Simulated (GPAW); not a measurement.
Consider P (Cmce).

```xyz
4
Lattice="1.6582 -5.2420 0.0000 1.6582 5.2420 0.0000 0.0000 0.0000 4.3793" Properties=species:S:1:pos:R:3 pbc="T T T"
P     1.6582    1.0654    1.8363
P     1.6582    4.1766    4.0260
P     1.6582   -1.0654    2.5430
P     1.6582   -4.1766    0.3533
```

Absorber: atom 1, with 2 P at 2.22 Å and 1 P at 2.24 Å (distorted pyramidal, site symmetry m). Method: GPAW, LDA, excited-electron core hole (neutral cell), 16-atom cell with 7.0 Å between holes, 3×3×3 k points, dipole transitions, Gaussian full width 0.9 eV up to 4 eV, rising linearly to 3.5 eV at 25 eV.

**Question.** Where do the maxima of the P K edge fall?

Main maxima up to 24 eV above the zero (height): 0.8 eV (2.92), 6.3 eV (0.94), 11.1 eV (0.93) and 16.5 eV (0.87). A K edge sees empty p states on the absorber. The total-energy difference is 2147.85 eV. One term is added: -15.84 eV, since the hole is spin-paired here and a spin-polarised one costs that much less in the free atom (computed apart). The photon energy is then 2132.01 eV. The functional leaves an error in such absolute values: in the free atom LDA prices this hole 8.5 eV below PBE (computed apart), and PBE is itself good to a few eV.

The P K spectrum (energy from the lowest empty level; intensity scaled to a mean of 1 over the first 20 eV; polarised curves are means over the symmetry-equivalent atoms):

| E (eV) | isotropic | ε ∥ x | ε ∥ y | ε ∥ z |
| --- | --- | --- | --- | --- |
| -2.0 | 0.00 | 0.00 | 0.00 | 0.00 |
| -1.5 | 0.00 | 0.00 | 0.00 | 0.00 |
| -1.0 | 0.01 | 0.01 | 0.01 | 0.01 |
| -0.5 | 0.25 | 0.28 | 0.22 | 0.26 |
| 0.0 | 1.31 | 1.43 | 1.06 | 1.43 |
| 0.5 | 2.58 | 3.06 | 1.89 | 2.81 |
| 1.0 | 2.87 | 3.58 | 2.27 | 2.74 |
| 1.5 | 2.25 | 2.79 | 1.98 | 1.97 |
| 2.0 | 1.73 | 1.95 | 1.41 | 1.82 |
| 2.5 | 1.46 | 1.39 | 1.29 | 1.71 |
| 3.0 | 1.20 | 1.14 | 1.23 | 1.22 |
| 3.5 | 0.96 | 0.97 | 1.13 | 0.78 |
| 4.0 | 0.84 | 0.92 | 0.80 | 0.79 |
| 4.5 | 0.77 | 0.86 | 0.68 | 0.77 |
| 5.0 | 0.65 | 0.62 | 0.72 | 0.61 |
| 5.5 | 0.70 | 0.60 | 0.76 | 0.75 |
| 6.0 | 0.91 | 0.79 | 0.90 | 1.02 |
| 6.5 | 0.91 | 0.84 | 0.93 | 0.98 |
| 7.0 | 0.80 | 0.78 | 0.83 | 0.79 |
| 7.5 | 0.68 | 0.68 | 0.72 | 0.66 |
| 8.0 | 0.61 | 0.57 | 0.68 | 0.57 |
| 8.5 | 0.62 | 0.60 | 0.69 | 0.56 |
| 9.0 | 0.67 | 0.70 | 0.71 | 0.61 |
| 9.5 | 0.74 | 0.76 | 0.76 | 0.69 |
| 10.0 | 0.80 | 0.77 | 0.86 | 0.78 |
| 10.5 | 0.88 | 0.81 | 0.97 | 0.87 |
| 11.0 | 0.93 | 0.86 | 1.01 | 0.92 |
| 11.5 | 0.91 | 0.88 | 0.96 | 0.89 |
| 12.0 | 0.85 | 0.87 | 0.88 | 0.81 |
| 12.5 | 0.81 | 0.85 | 0.82 | 0.77 |
| 13.0 | 0.81 | 0.85 | 0.80 | 0.79 |
| 13.5 | 0.84 | 0.89 | 0.79 | 0.85 |
| 14.0 | 0.86 | 0.92 | 0.78 | 0.90 |
| 14.5 | 0.86 | 0.91 | 0.74 | 0.92 |
| 15.0 | 0.85 | 0.90 | 0.72 | 0.93 |
| 15.5 | 0.85 | 0.89 | 0.71 | 0.95 |
| 16.0 | 0.86 | 0.89 | 0.74 | 0.96 |
| 16.5 | 0.87 | 0.89 | 0.79 | 0.95 |
| 17.0 | 0.87 | 0.87 | 0.83 | 0.90 |
| 17.5 | 0.85 | 0.85 | 0.85 | 0.84 |
| 18.0 | 0.83 | 0.83 | 0.87 | 0.78 |
| 18.5 | 0.81 | 0.82 | 0.87 | 0.74 |
| 19.0 | 0.79 | 0.81 | 0.86 | 0.71 |
| 19.5 | 0.77 | 0.80 | 0.83 | 0.70 |
| 20.0 | 0.75 | 0.79 | 0.78 | 0.70 |
| 20.5 | 0.74 | 0.77 | 0.74 | 0.70 |
| 21.0 | 0.72 | 0.76 | 0.71 | 0.71 |
| 21.5 | 0.71 | 0.74 | 0.68 | 0.71 |
| 22.0 | 0.69 | 0.71 | 0.67 | 0.70 |
| 22.5 | 0.68 | 0.68 | 0.65 | 0.69 |
| 23.0 | 0.66 | 0.65 | 0.63 | 0.68 |
| 23.5 | 0.64 | 0.63 | 0.61 | 0.68 |
| 24.0 | 0.62 | 0.61 | 0.58 | 0.67 |
| 24.5 | 0.61 | 0.60 | 0.56 | 0.67 |
| 25.0 | 0.61 | 0.60 | 0.55 | 0.68 |
| 25.5 | 0.61 | 0.60 | 0.54 | 0.67 |
| 26.0 | 0.60 | 0.60 | 0.54 | 0.67 |
| 26.5 | 0.59 | 0.60 | 0.53 | 0.65 |
| 27.0 | 0.58 | 0.59 | 0.53 | 0.63 |
| 27.5 | 0.57 | 0.57 | 0.52 | 0.60 |
| 28.0 | 0.55 | 0.56 | 0.52 | 0.58 |
| 28.5 | 0.54 | 0.55 | 0.52 | 0.55 |
| 29.0 | 0.54 | 0.55 | 0.53 | 0.53 |

The unit cell's mesh shows no gap over 0.35 eV. That is right for a metallic compound; for a small-gap or correlated insulator it would be the fault of the functional or of the assumed magnetic order, and the hole would be screened too well. The mesh is coarse (0.33 Å⁻¹ between points), so small maxima may be mesh ripples. The structure is a published determination, not relaxed.

Run times and hardware (GPAW, LDA, P, cutoff 430 eV), all on 4 MPI ranks of Arm Neoverse V1, shared host:

| run | atoms | k-mesh | spectrum's k-mesh | empty bands | core hole | wall time |
| --- | --- | --- | --- | --- | --- | --- |
| SCF | 4 | 8×8×6 | – | – | – | 21 s |
| core-level spectrum | 16 | 3×3×3 | 3×3×3 | 184 | XCH | 4.2 min |

[Banner, clock and machine lines of the logs are left out without a mark of their own.]

[Logs are printed without paths, hosts, clocks, repeated set-up lines and the standing remarks that a program may print on its own settings, such as how far it seeks lower states.]

[Hosts, paths, dates, database ids (printed as entryN), source tags and the programs' standing remarks are cut or masked in the printed files.]

[Lists of maxima count a maximum above −3 eV only where it reaches 4 % of the highest in the window and stands out from its surroundings by 2 % of it (1.5 % where it reaches 55 %); shoulders and weaker maxima are passed over, and of the rest the first, up to two pre-edge ones and the few strongest are named.]
